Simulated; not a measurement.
# HfO2 (P2_1/c): V_Hf, q = −2, part 2 of 2

One charge state (−2) of a vacancy in HfO2 (P2_1/c), run in a cell of 96 host atoms with 1 Hf taken out.

Plane-wave PAW DFT, r2SCAN; relaxation and single points of a defect supercell at fixed charge in a uniform background.

So far: Set-up; Relaxation, r2SCAN.

## Step 3: Single point

Level of this step: plane-wave PAW DFT, r2SCAN; single point of a charged defect supercell on the structure relaxed with r2SCAN; PAW set soft_1.

Defect states can disperse in a cell of this size, so the energy is taken again at a 2×2×2 shifted mesh, on the relaxed structure. This run also reports how far each state near the gap is spread, and the spin density at the nuclei.

The sampling is now a 2×2×2 shifted mesh.

The input, qm2_M2.point/input.yaml:

```yaml
crystal:
  checkpoint: "../qm2_M2.relax.run"
  host: checkpoint
total_charge: -2
basis:
  ecutwfc: 500
  xc_grid: 2
hamiltonian:
  xc: r2scan
  pseudopotentials: { kind: paw, paw: { folder: soft_1 } }
kpoints:
  mp_grid: { grid: [2, 2, 2], shift: [0.5, 0.5, 0.5] }
magnetization:
  spin_polarized: true
  initial_magnetization: 2
  spin_locking: { lock_magnetization: hard }
scf:
  occupations: { method: fermi_dirac, width: 0.01 }
  max_iter: 100
output:
  forces: true
  eigenvalues: true
  charged_corrections:
    epsilon: [[5.04, 0.0, 0.14], [0.0, 5.07, 0.0], [0.14, 0.0, 4.75]]
    static_epsilon: [[20.65, 0.0, 1.35], [0.0, 18.84, 0.0], [1.35, 0.0, 15.26]]
    defect_position: [0.638089, 0.520914, 0.604131]
  eigenstates: { localisation: true }
  populations: true
  efg: {}
checkpoint:
  read: "../qm2_M2.relax.run"
  write: "../qm2_M2.point.run"
  compress: false
  write_wavefunctions: false
  write_every: 100000
```

Run with:

```console
$ dft run input.yaml --threads 10 --pin off --max-ram 37683MiB --backend cuda --events-out ev --progress --plain --runs-dir out
```

Numbers of over 12 decimals in the logs are rounded to 6 here.

The program printed:

```text
[...]
crystal.checkpoint: the structure is that of <dir>, a `relax` run, at its step 9: its result, under r2scan at a charge of -2 e; 95 atoms read, 0 with a starting moment; crystal.structure_sha256 for this input is
Hf: output.efg is read without spin–orbit coupling, which moves field gradients at and beside such atoms by some per cent and up to a factor of two; PAW files take it under magnetization.noncollinear and magnetization.spin_orbit
[...]
GPU FFT provider: cuFFT
GPU libraries: cuBLAS 13.8.2, cuFFT 12.4.0, cuSOLVER 12.3.4
Crystal: 95 atoms, lattice volume = 1107.655 Å³
Basis set: ecut = 500 eV, 28081 PW (Γ), exchange–correlation on 150×160×160 points (8 copies of the dense FFT grid, shifted against one another)
Bands: 717, of which v1, the nominal top of the filled ones, is band 596 counted from 1 (595 counted from 0)
Symmetry: 1 space group operations
[...]
k-points: 4 of 8 (time reversal used)
[...]
Stability of the state it starts from, as read at its close in the collinear treatment: not read, because the mixer in use, unlike msr1, does not test its closes by its own steps (another_mixer); its run was given moments
Starting moments: Σ|m| = 2 μB on 95 of 95 sites; this step starts from the density that it was given
[...]
GPU buffer pool allocated for 480000 grid points (all kernels)
[...]
SCF iter   5: F=-524292.991084 eV  HF=-524292.991084 eV  |F-HF|=5.24e-9  |Δ(HF+E_count)|=   1.20e-7  Δρ=1.85e-6 (↑1.75e-6 ↓1.85e-6)  dr2=9.27e-8  dr2_τ=1.60e-9  dr2_m=3.52e-9  M=2.000 μB ∫|m|=2.303 μB  ethr=8.39e-12  ⟨swp⟩=3.0  Hψ=20723  notcnv=0
SCF 1 converged in 5 iterations: F = -524292.991084 eV  dr2 = 9.27e-8
[...]
some or all of what a close reads of its open shells is tried by no SCF: some or all of their fillings by name were not asked, since the model of its bands would take too long in so large a cell. [...]
this state was not tested for a lower state beside it, because the mixer in use, unlike msr1, does not test its closes by its own steps (another_mixer; see scf.mixing.algorithm and scf.lower_state_search)
SCF converged after 5 iterations
Magnetization: 2.0000 μB (597.0000 up, 595.0000 down)
Absolute magnetization: 2.3083 μB (∫|ρ↑−ρ↓|, with the PAW one-centre terms)
[...]
Per-site moments (μB) at R_I (Å): [(0.00311205, 0.837997), (-0.00379911, 0.796250), (-3.0475257332067285e-5, 0.842088), [... 92 left out ...]
Free energy (F): -524292.991084 eV
[...]
Internal energy: -524292.991084 eV  (E = F + TS)
E sigma→0 (E₀):  -524292.991084 eV
Fermi energy:    12.618304 (↑ 14.479366, ↓ 12.618113) eV
[...]
--- Forces (eV/Å), atoms counted from 1 ---
  atom   1  Hf    -0.01741760     0.00896830    -0.00454006
  atom   2  Hf    -0.00002933    -0.00151951    -0.00880948
  [... 19 atoms left out ...]
  atom  22  O      0.01101941    -0.00458096     0.00942652
  [... 30 atoms left out ...]
  atom  53  O      0.00642749     0.00311831    -0.00081285
  [... 9 atoms left out ...]
  atom  63  Hf     0.00727194    -0.00423265    -0.00083717
  [... 4 atoms left out ...]
  atom  68  O     -0.00748034     0.00128920    -0.00157606
  [... 15 atoms left out ...]
  atom  84  O     -0.00007523    -0.01315210    -0.00399702
  [... 2 atoms left out ...]
  atom  87  Hf    -0.00568612     0.00137107    -0.00823998
  [... 1 atom left out ...]
  atom  89  O      0.00784622    -0.00283808     0.00015154
  atom  90  O      0.00435645    -0.00431311     0.00339776
  [... 1 atom left out ...]
  atom  92  O      0.01349864     0.01560010    -0.00550987
  [... 3 atoms left out ...]
  max |Σ_I F_I| component: 1.03e-3 eV/Å
--- PAW observables at the nuclei: V_zz in 10²¹ V/m², potentials from the cell's mean, atoms counted from 1 ---
  [... 2 lines on atoms farther from the defect left out ...]
  atom   2  Hf V_zz =   +17.063910   η = 0.4123   by run symmetry: allowed
            electrostatic potential = -14184.716012 V   contact ρ = 8672087.641008 e/Å³   contact ρ_s (e/Å³): all electrons -0.692550, valence -0.661528
  [... 38 lines on atoms farther from the defect left out ...]
  atom  22  O  V_zz =   +18.700861   η = 0.2094   by run symmetry: allowed
[...]
atom  53  O  V_zz =    -1.517495   η = 0.9665   by run symmetry: allowed
[...]
atom  63  Hf V_zz =   -11.766762   η = 0.5677   by run symmetry: allowed
[...]
atom  68  O  V_zz =    -2.599684   η = 0.3901   by run symmetry: allowed
[...]
atom  84  O  V_zz =    -2.620408   η = 0.3323   by run symmetry: allowed
[...]
atom  87  Hf V_zz =   +10.783617   η = 0.8690   by run symmetry: allowed
[...]
atom  89  O  V_zz =    -3.871251   η = 0.0634   by run symmetry: allowed
[...]
atom  90  O  V_zz =    -1.986646   η = 0.3535   by run symmetry: allowed
[...]
atom  92  O  V_zz =   +22.638866   η = 0.1401   by run symmetry: allowed
[...]
F Makov-Payne    = n/a  (the rows are of the electrons' constant alone; dft place-levels tells what screens the charge)
[...]
--- Band table (eV; the first three rows and the last of 8) ---
[...]
[... further k-points left out ...]
--- Löwdin populations: 95 sites ---
  site symbol       q [e]    m [muB]
     0     Hf     24.5097     0.0063
     1     Hf     24.5240    -0.0282
  [... 19 atoms left out ...]
    21      O      6.4197     0.7695
  [... 30 atoms left out ...]
    52      O      6.6731     0.0010
  [... 9 atoms left out ...]
    62     Hf     24.4965    -0.0003
  [... 4 atoms left out ...]
    67      O      6.6829     0.0049
  [... 15 atoms left out ...]
    83      O      6.6227     0.0495
  [... 2 atoms left out ...]
    86     Hf     24.5033    -0.0021
  [... 1 atom left out ...]
    88      O      6.6856     0.0149
    89      O      6.6900     0.0010
  [... 1 atom left out ...]
    91      O      6.4044     0.8646
  [... 3 atoms left out ...]
  spilling = 0.002758 (of n_electrons = 1192.000000)
```

Wall time 28 s (1 × NVIDIA H100 80GB HBM3 with 10 threads of AMD EPYC 7R13 (Zen 3), shared host); peak memory 5.2 GiB.

The column dr2 measures how far the density is from self-consistency, as an energy; F and HF (Harris–Foulkes) agree once it is small.

Under r2SCAN at a 2×2×2 shifted mesh the largest force component on this structure is 0.02 eV/Å.

From eigenstates.tsv, first k-point; energies on the run's zero. The participation number counts the atoms that a state is spread over, of 95; bands count from 0.

```
spin  band  energy (eV)  occupation  participation  largest share on  share
down   589       11.789        1.00           39.9               O35   0.05
down   590       11.860        1.00           19.1               O89   0.13
down   591       11.936        1.00           16.9               O84   0.19
down   592       11.989        1.00           21.1               O68   0.14
down   593       12.033        1.00           22.0               O71   0.12
down   594       12.124        1.00           11.2               O84   0.22
down   595       13.119        0.00            2.2               O92   0.67
down   596       13.485        0.00            2.5               O22   0.61
down   597       16.925        0.00           50.6               Hf4   0.04
down   598       17.013        0.00           47.7              Hf74   0.05
down   599       17.124        0.00           54.8               Hf4   0.05
  up   591       11.776        1.00           39.1               O72   0.05
  up   592       11.828        1.00           21.4               O89   0.12
  up   593       11.905        1.00           14.8               O84   0.21
  up   594       11.966        1.00           23.9               O68   0.10
  up   595       12.016        1.00           19.6               O71   0.12
  up   596       12.088        1.00           18.6               O84   0.13
  up   597       16.923        0.00           51.0               Hf4   0.04
  up   598       17.003        0.00           46.3              Hf74   0.05
  up   599       17.120        0.00           54.5               Hf4   0.05
  up   600       17.228        0.00           51.3              Hf85   0.04
  up   601       17.242        0.00           48.9              Hf37   0.06
```

Under r2SCAN at the first k-point of a 2×2×2 shifted mesh, the highest filled state is spin down, spread over 11 of 95 atoms, and the lowest empty one, 0.99 eV above it, is spin down, spread over 2 of 95 atoms.

Valence electrons by atom (Löwdin), nearest atoms first, with the excess over far atoms of the same element, which can also hold differences between inequivalent host sites (the log counts sites from 0):

```
atom  distance from the centre (Å)  electrons  excess
 O92                          2.05      6.404  -0.311
 O84                          2.26      6.623  -0.092
 O22                          2.30      6.420  -0.295
 O68                          2.32      6.683  -0.032
 O53                          2.41      6.673  -0.042
 O90                          2.44      6.690  -0.025
 O89                          2.44      6.686  -0.029
 Hf2                          3.24     24.524   0.004
```

The largest moments in the atoms' spheres: O92 0.75, O22 0.67, O5 0.21, O95 0.06, O84 0.05, O46 0.03 μB.

Isotropic hyperfine couplings from the contact spin densities (Fermi contact term with core polarisation, no dipolar part), the largest:

```
atom  isotope  distance from the centre (Å)  contact spin density (e/Å³)  A (MHz)
 O22      17O                          2.30                        0.761    -34.2
 O92      17O                          2.05                        0.754    -33.9
  O5      17O                          4.44                        0.667    -30.0
Hf39    177Hf                          3.98                       -0.804    -10.8
Hf85    177Hf                          3.39                       -0.734     -9.9
 Hf2    177Hf                          3.24                       -0.693     -9.3
Hf15    177Hf                          4.01                       -0.637     -8.6
 O95      17O                          3.70                        0.151     -6.8
 Hf1    177Hf                          6.15                        0.438      5.9
 O84      17O                          2.26                        0.113     -5.1
```

From the caveats of place-levels on the r2SCAN run of this state at a 2×2×2 shifted mesh, each cut to its opening words:

- charge −2 (2 μB): it parts from the run at its places by a charge that spreads by about 4.2 Å along one vector (1.8 Å or more is wide), by its potential at epsilon [[5.04, 0, [...]
- charge −2 (2 μB): the far atoms show a dipole or second moment of the defect's charge, for which the correction takes or leaves out 0.074 eV: further moments aren't read, and [...]
- charge −2 (2 μB): its displacements don't fall off away from the defect: farther atoms stand 0.026 Å off the host's places
- charge −2 (2 μB): flagged: stability check not made

## Step 4: What came out

```json
{
 "charge": "−2",
 "total moment": "2.00 μB, locked in the input",
 "energy gained in the first finished relaxation of this state as set up": "5.38 eV, from the randomly displaced start",
 "largest displacement from the ideal sites": "0.35 Å",
 "atoms nearest to the centre": "O 2.05, O 2.26, O 2.30, O 2.32, O 2.41, O 2.44, O 2.44 Å",
 "correction by place-levels, image charge and alignment (r2SCAN)": "1.32 eV",
 "highest filled state at the first k-point": "spin down, spread over 11 of 95 atoms",
 "lowest empty state at the first k-point": "0.99 eV above it, spin down, spread over 2 of 95 atoms",
 "largest moment in an atom's sphere": "0.75 μB on O92; 1 other comes within a tenth of that",
 "largest contact hyperfine coupling": "-34 MHz (17O, O22)"
}
```

What this shows: At charge −2 the cell relaxes by 5.38 eV from its start (a figure that depends in part on that start) in its first finished relaxation; after the last one (r2SCAN) atoms stand up to 0.35 Å from the ideal sites; at the first k-point the highest filled state is spread over 11 of 95 atoms and the lowest empty one lies 0.99 eV above it. place-levels (r2SCAN) holds charge −2 at 2 μB (lowest) and 0 μB (0.75 eV over the lowest), and puts (−1/−2) at 0.58 eV and (−2/−3) at 0.86 eV above the valence top, with a gap of 4.60 eV. The energy fell by 5.380 eV from the randomly displaced start; against the sites as typed, O22 ends farthest off, by 0.35 Å, once the mean shift is taken out. Against a neutral run at the same places, place-levels reads the difference in charge as wide (4.18 Å where it is widest against the cell, wide from 1.81 Å); the carrier so read can be that of either run. Limits: r2SCAN makes the gap too small and tends to spread out bound carriers; spin–orbit coupling, which can matter with heavy atoms, is left out.

[Logs are printed without paths, hosts, clocks, repeated set-up lines and the standing remarks that a program may print on its own settings, such as how far it seeks lower states.]

[Hosts, paths, dates, database ids (printed as entryN), source tags and the programs' standing remarks are cut or masked in the printed files.]

[A defect's name tells the site on which it was built; relaxed atoms can leave that site.]

[For some hosts the program warned that the k-mesh of the response run may be too coarse for force constants and the static dielectric constant; such warnings are not shown here.]
